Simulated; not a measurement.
# La_Zn (+1) in a 54-atom cell of ZnS (F-43m), part 2 of 2

Aim: the structure, spin and electronic states of La_Zn in ZnS (F-43m) with charge +1. The model is a cell of 54 host atoms with 1 Zn taken out and 1 La put in.

Plane-wave PAW DFT, r2SCAN; relaxation and single points of a defect supercell at fixed charge in a uniform background.

So far: The structure; Relaxing the atoms, r2SCAN.

### 3. Levels and charges at this geometry

Level of this step: plane-wave PAW DFT, r2SCAN; single point of a charged defect supercell on the structure relaxed with r2SCAN; PAW set soft_1.

The relaxed structure is kept and the sampling changed to a 2×2×2 shifted mesh. This run also reports how far each state near the gap is spread.

The sampling is now a 2×2×2 shifted mesh.

File qp1.point/input.yaml:

```yaml
crystal:
  checkpoint: "../qp1.relax.run"
  host: checkpoint
total_charge: 1
basis:
  ecutwfc: 500
  xc_grid: 2
hamiltonian:
  xc: r2scan
  pseudopotentials: { kind: paw, paw: { folder: soft_1 } }
kpoints:
  mp_grid: { grid: [2, 2, 2], shift: [0.5, 0.5, 0.5] }
scf:
  occupations: { method: fermi_dirac, width: 0.01 }
  max_iter: 100
output:
  forces: true
  eigenvalues: true
  charged_corrections:
    epsilon: 6.09
    static_epsilon: 9.21
    defect_position: [0.666667, 0.333333, 0.666667]
  eigenstates: { localisation: true }
  populations: true
  band_densities: [{ bands: [v1, v1] }, { bands: [c1, c1] }]
  write_density: true
  write_potential: true
  volumetric_format: npy
  elf: true
checkpoint:
  read: "../qp1.relax.run"
  write: "../qp1.point.run"
  compress: false
  write_wavefunctions: false
  write_every: 100000
```

Run with:

```
$ dft run input.yaml --threads 8 --pin off --max-ram 15073MiB --backend cpu --events-out ev --progress --plain --runs-dir out
```

Numbers of over 12 decimals in the logs are rounded to 6 here.

Log:

```text
[...]
crystal.checkpoint: the structure is that of <dir>, a `relax` run, at its step 9: its result, under r2scan at a charge of 1 e; 54 atoms read, 0 with a starting moment; crystal.structure_sha256 for this input is
La: projections on atomic orbitals take those of the free atom [Kr 4d10] 4f0 5s2 5p6 5d1 6s2, of charge +0.00 (hamiltonian.pseudopotentials.projection_atoms); the dataset's partial waves leave at most 1.9e-5 of an orbital's norm unspanned inside its sphere
[...]
Crystal: 54 atoms, lattice volume = 1057.178 Å³
Basis set: ecut = 500 eV, 26813 PW (Γ), exchange–correlation on 180×180×180 points (8 copies of the dense FFT grid, shifted against one another)
Bands: 296, of which v1, the nominal top of the filled ones, is band 242 counted from 1 (241 counted from 0)
Symmetry: 1 space group operations
[...]
k-points: 4 of 8 (time reversal used)
[...]
Stability of the state it starts from, as read at its close in the unpolarized treatment: not read negative (Ritz values of 1 − χ₀K, real part plus size of imaginary part, from 1.1 to 1.3, by its mixing steps under no symmetry)
[...]
SCF iter   8: F=-117251.054882 eV  HF=-117251.054882 eV  |F-HF|=6.31e-8  |Δ(HF+E_count)|=   2.27e-8  Δρ=2.67e-6  dr2=5.04e-8  dr2_τ=6.38e-10  ethr=2.07e-11  ⟨swp⟩=17.0  Hψ=11319  notcnv=0
SCF 1 converged in 8 iterations: F = -117251.054882 eV  dr2 = 5.04e-8
[...]
SCF converged after 8 iterations
Free energy (F): -117251.054882 eV
[...]
Internal energy: -117251.054882 eV  (E = F + TS)
E sigma→0 (E₀):  -117251.054882 eV
Fermi energy:    7.380509 eV
[...]
--- Forces (eV/Å), atoms counted from 1 ---
  atom   1  Zn     0.02885000     0.02170406     0.02948020
  atom   2  S     -0.03764973     0.03797149    -0.03965116
  [... 2 atoms left out ...]
  atom   5  Zn     0.01864456     0.03049874     0.00603482
  [... 16 atoms left out ...]
  atom  22  S     -0.06099193    -0.06055182    -0.05950814
  [... 1 atom left out ...]
  atom  24  S     -0.01403965    -0.01474996    -0.03404616
  [... 3 atoms left out ...]
  atom  28  S     -0.01490392    -0.03512985    -0.01467666
  atom  29  Zn     0.02630630     0.03272795     0.03286358
  [... 7 atoms left out ...]
  atom  37  Zn     0.00584525     0.03187458     0.01822911
  [... 2 atoms left out ...]
  atom  40  S     -0.03510738    -0.01536251    -0.01631146
  atom  41  Zn     0.03305717     0.02729869     0.03289711
  [... 3 atoms left out ...]
  atom  45  Zn     0.03350122     0.03436971     0.02607506
  [... 1 atom left out ...]
  atom  47  La    -0.01350259    -0.01310936    -0.01256957
  [... 7 atoms left out ...]
  max |Σ_I F_I| component: 2.63e-4 eV/Å
--- Charged-cell corrections in eV (Makov–Payne, q = +1.000 e, ε = 6.090 of the electrons, 9.210 with the ions) ---
[...]
E_corr1          = +0.335193  (monopole, q²α_M/2εL)
  F Makov-Payne    = n/a  (the rows are of the electrons' constant alone; dft place-levels tells what screens the charge)
[...]
--- Band table (eV) ---
[...]
[... further k-points left out ...]
--- Löwdin populations: 54 sites ---
  site symbol       q [e]
     0     Zn     10.6723
     1      S      7.1144
  [... 2 atoms left out ...]
     4     Zn     10.6631
  [... 16 atoms left out ...]
    21      S      6.9211
  [... 1 atom left out ...]
    23      S      6.8515
  [... 3 atoms left out ...]
    27      S      6.8516
    28     Zn     10.6687
  [... 7 atoms left out ...]
    36     Zn     10.6631
  [... 2 atoms left out ...]
    39      S      6.8516
    40     Zn     10.6687
  [... 3 atoms left out ...]
    44     Zn     10.6687
  [... 1 atom left out ...]
    46     La     10.5695
  [... 7 atoms left out ...]
  spilling = 0.010185 (of n_electrons = 484.000000)
--- Band densities, each state counted as filled ---
  window                                       electrons  max residual (eV)  cut levels
  bands: [v1, v1]                               2.000000             2.1e-9           1
  bands: [c1, c1]                               2.000000             2.9e-4           0
```

Elapsed: 81 s, on 8 threads of Arm Neoverse V2, shared host; peak memory 7.3 GiB; 10 min of CPU time.

Under r2SCAN at a 2×2×2 shifted mesh the largest force component on this structure is 0.06 eV/Å.

From eigenstates.tsv, first k-point; energies on the run's zero. The participation number counts the atoms that a state is spread over, of 54; bands count from 0.

```
spin  band  energy (eV)  occupation  participation  largest share on  share
both   236        5.302        2.00           27.6                S2   0.07
both   237        5.304        2.00           41.4               S14   0.05
both   238        5.440        2.00           33.4               S28   0.07
both   239        5.441        2.00           33.4               S24   0.06
both   240        5.809        2.00           40.2               S14   0.04
both   241        5.809        2.00           40.2               S14   0.04
both   242        8.945        0.00           31.3              La47   0.13
both   243        9.353        0.00            3.2              La47   0.55
both   244        9.412        0.00            3.8              La47   0.50
both   245        9.412        0.00            3.8              La47   0.50
both   246        9.530        0.00            1.5              La47   0.80
```

Under r2SCAN at the first k-point of a 2×2×2 shifted mesh, the highest filled state is spread over 40 of 54 atoms, and the lowest empty one, 3.14 eV above it, is spread over 31 of 54 atoms.

Valence electrons by atom (Löwdin), nearest atoms first, with the excess over far atoms of the same element, which can also hold differences between inequivalent host sites (the log counts sites from 0):

```
atom  distance from the centre (Å)  electrons  excess
La47                          0.75     10.569       -
 S22                          2.10      6.921  -0.197
 S24                          2.80      6.852  -0.267
 S40                          2.81      6.852  -0.267
 S28                          2.81      6.852  -0.267
Zn41                          3.70     10.669  -0.003
Zn29                          3.71     10.669  -0.003
Zn45                          3.71     10.669  -0.003
```

Smooth density of the highest filled band in the ac plane at fractional y = 0.333, through the centre, with atoms of Zn and La within 0.45 Å of it.

Values in units of 1e-2 Å⁻³, 13 rows by 16 columns, each cell a mean:
```
0.5 0.0 0.2 0.2 0.1 1.3 0.2 0.5 0.8 0.3 0.1 0.1 0.1 0.2 0.1 0.1
0.0 0.0 0.2 0.6 0.3 0.1 0.1 0.2 0.8 1.0 0.3 0.0 0.1 0.4 0.5 0.1
0.0 0.0 0.0 0.2 0.3 0.1 0.0 0.0 0.1 0.4 0.2 0.1 0.0 0.1 0.2 0.1
0.2 0.0 0.0 0.0 0.1 0.4 0.0 0.0 0.0 0.2 0.4 0.7 0.3 0.0 0.0 0.1
1.2 0.2 0.2 0.1 0.0 0.9 0.2 0.1 0.2 0.1 0.1 0.5 0.2 0.4 0.2 0.1
0.1 0.1 0.2 0.6 0.3 0.1 0.1 0.1 0.2 0.2 0.1 0.1 0.1 0.7 1.1 0.3
0.3 0.0 0.0 0.3 0.5 0.2 0.0 0.0 0.0 0.2 0.1 0.0 0.0 0.1 0.6 0.7
0.1 0.0 0.0 0.0 0.1 0.1 0.0 0.0 0.0 0.1 0.1 0.0 0.0 0.0 0.1 0.2
2.4 0.2 0.5 0.2 0.3 2.1 0.2 0.1 0.1 0.1 0.9 0.5 0.1 0.1 0.1 1.3
0.8 0.3 1.2 1.3 0.3 0.2 0.1 0.3 0.7 0.3 0.0 0.1 0.2 0.5 0.3 0.0
0.0 0.1 0.3 1.1 1.4 0.4 0.0 0.1 0.3 0.5 0.2 0.0 0.0 0.3 0.5 0.2
0.0 0.0 0.0 0.2 0.5 0.3 0.0 0.0 0.0 0.1 0.1 0.0 0.0 0.0 0.1 0.1
0.3 0.0 0.0 0.1 1.1 2.2 0.1 0.3 0.2 0.1 1.2 0.3 0.0 0.0 0.0 0.5
```
Columns run along a (11.4 Å), rows up along c (11.4 Å). Atoms in or near the plane, at fractional coordinates: Zn at (0.00, 0.00), Zn at (0.01, 0.32), Zn at (0.02, 0.66), Zn at (0.32, 0.01), Zn at (0.33, 0.33), Zn at (0.34, 0.67), Zn at (0.66, 0.02), Zn at (0.67, 0.34), La at (0.69, 0.69).

Smooth density of the lowest empty band in the ac plane at fractional y = 0.333, through the centre, with atoms of Zn and La within 0.45 Å of it.

Values in Å⁻³, 13 rows by 16 columns, each cell a mean:
```
0.00 0.00 0.00 0.00 0.00 0.00 0.00 0.00 0.00 0.00 0.00 0.00 0.00 0.00 0.00 0.00
0.00 0.00 0.00 0.00 0.00 0.00 0.01 0.00 0.00 0.00 0.01 0.01 0.00 0.00 0.00 0.00
0.00 0.00 0.00 0.00 0.00 0.00 0.00 0.01 0.01 0.01 0.05 0.04 0.02 0.00 0.00 0.00
0.00 0.00 0.00 0.00 0.00 0.00 0.00 0.00 0.01 0.02 0.11 0.26 0.06 0.01 0.01 0.00
0.01 0.00 0.00 0.00 0.00 0.01 0.00 0.00 0.00 0.00 0.01 0.10 0.09 0.02 0.00 0.00
0.00 0.00 0.00 0.00 0.00 0.00 0.00 0.00 0.00 0.00 0.00 0.02 0.02 0.00 0.00 0.00
0.00 0.00 0.00 0.00 0.00 0.00 0.00 0.00 0.00 0.00 0.00 0.01 0.01 0.01 0.00 0.00
0.00 0.00 0.00 0.00 0.00 0.00 0.00 0.00 0.00 0.00 0.00 0.00 0.00 0.01 0.00 0.00
0.01 0.00 0.00 0.00 0.00 0.00 0.00 0.00 0.00 0.00 0.01 0.00 0.00 0.00 0.00 0.00
0.00 0.00 0.00 0.00 0.00 0.00 0.00 0.00 0.00 0.00 0.00 0.00 0.00 0.00 0.00 0.00
0.00 0.00 0.00 0.00 0.00 0.00 0.00 0.00 0.00 0.00 0.00 0.00 0.00 0.00 0.00 0.00
0.00 0.00 0.00 0.00 0.00 0.00 0.00 0.00 0.00 0.00 0.00 0.00 0.00 0.00 0.00 0.00
0.00 0.00 0.00 0.00 0.00 0.01 0.00 0.00 0.00 0.00 0.01 0.00 0.00 0.00 0.00 0.00
```
Columns run along a (11.4 Å), rows up along c (11.4 Å). Atoms in or near the plane, at fractional coordinates: Zn at (0.00, 0.00), Zn at (0.01, 0.32), Zn at (0.02, 0.66), Zn at (0.32, 0.01), Zn at (0.33, 0.33), Zn at (0.34, 0.67), Zn at (0.66, 0.02), Zn at (0.67, 0.34), La at (0.69, 0.69).

Electrostatic potential energy in the ac plane at fractional y = 0.333, through the centre, with atoms of Zn and La within 0.45 Å of it. With pseudopotentials it is smooth inside the atoms' cores, unlike the true potential.

Values in eV, 13 rows by 16 columns, each cell a mean:
```
-41  -8   5   2  -8 -35 -13   6   3   4 -15 -22   3   4   3 -19
  5   6   6  -6   1   7   7   9   6   5   6   6   8   2  -7   5
  9  10  10   7   4   7  10  10   8   0 -14  -8   5   8   5   5
-22   4  10   8 -18 -32  -2  10   9  -2 -30 -26 -16   5   5 -21
-52 -24   6   6  -8 -47 -33   4   3   4  -9 -26 -25   1   6 -18
 -4  -5   5  -6  -2   1  -3   6  -5 -13   4   3   1   5   4   4
  8  10  10   6   2   8  10  10   8   2   5  10   9   9   7   4
  2  10  10   7 -11  -9   8  10   9  -6 -20   0  10  10   5  -6
-45  -3   9   7 -25 -53 -19   8   7  -6 -49 -40   3   9   3 -39
-31 -12   4  -4   1 -16 -14   5  -4  -2  -4 -14   2   2  -1  -5
  8   8   8  -1   0   8   9   9   5   0   7   9   9   6  -3   4
  8  10  10   6  -4   4  10  10   8  -4  -9   6  10  10   5   0
-30   5  10   3 -39 -43  -2   9   8 -15 -53 -28   7   9  -2 -43
```
Columns run along a (11.4 Å; values clipped at the 3rd and 97th percentile), rows up along c (11.4 Å). Atoms in or near the plane, at fractional coordinates: Zn at (0.00, 0.00), Zn at (0.01, 0.32), Zn at (0.02, 0.66), Zn at (0.32, 0.01), Zn at (0.33, 0.33), Zn at (0.34, 0.67), Zn at (0.66, 0.02), Zn at (0.67, 0.34), La at (0.69, 0.69).

From the caveats of place-levels on the r2SCAN run of this state at a 2×2×2 shifted mesh, each cut to its opening words:

- charge +1: it parts from the run at its places by a charge that spreads by about 2 Å along one vector (1.6 Å or more is wide), by its potential at epsilon 6.09, taken for [...]
- charge +1: its alignment with the host at atomic sites is doubtful: the mean over the far sites moves by +0.0710 eV from their farther parts to their nearer, more than [...]

### 4. Outcome

```
charge                                                                 : +1
total moment                                                           : none, the run has no spin polarisation
energy gained in the first finished relaxation of this state as set up : 4.43 eV, from the randomly displaced start
largest displacement from the ideal sites                              : 0.75 Å
neighbours of La47                                                     : S 2.67, S 2.67, S 2.67, S 2.86, Zn 3.42, Zn 3.42, Zn 3.42 Å
move of La47 off its site                                              : 0.75 Å
highest filled state at the first k-point                              : spread over 40 of 54 atoms
lowest empty state at the first k-point                                : 3.14 eV above it, spread over 31 of 54 atoms
```

At charge +1 the cell relaxes by 4.43 eV from its start (a figure that depends in part on that start) in its first finished relaxation; after the last one (r2SCAN) atoms stand up to 0.75 Å from the ideal sites; at the first k-point the highest filled state is spread over 40 of 54 atoms and the lowest empty one lies 3.14 eV above it. place-levels (r2SCAN) holds charge +1 at 0 μB, and puts (+1/0) at 2.70 eV (with band filling) above the valence top, with a gap of 2.70 eV. The energy fell by 4.428 eV from the randomly displaced start; against the sites as typed, La47 ends farthest off, by 0.75 Å, once the mean shift is taken out. La47 ends 0.75 Å from where it was put, so the defect's name tells the start alone. Against a neutral run at the same places, place-levels reads the difference in charge as wide (2.00 Å where it is widest against the cell, wide from 1.62 Å); the carrier so read can be that of either run. Limits: r2SCAN makes the gap too small and tends to spread out bound carriers; spin–orbit coupling, which can matter with heavy atoms, is left out.

[Logs are printed without paths, hosts, clocks, repeated set-up lines and the standing remarks that a program may print on its own settings, such as how far it seeks lower states.]

[Hosts, paths, dates, database ids (printed as entryN), source tags and the programs' standing remarks are cut or masked in the printed files.]

[A defect's name tells the site on which it was built; relaxed atoms can leave that site.]

[For some hosts the program warned that the k-mesh of the response run may be too coarse for force constants and the static dielectric constant; such warnings are not shown here.]
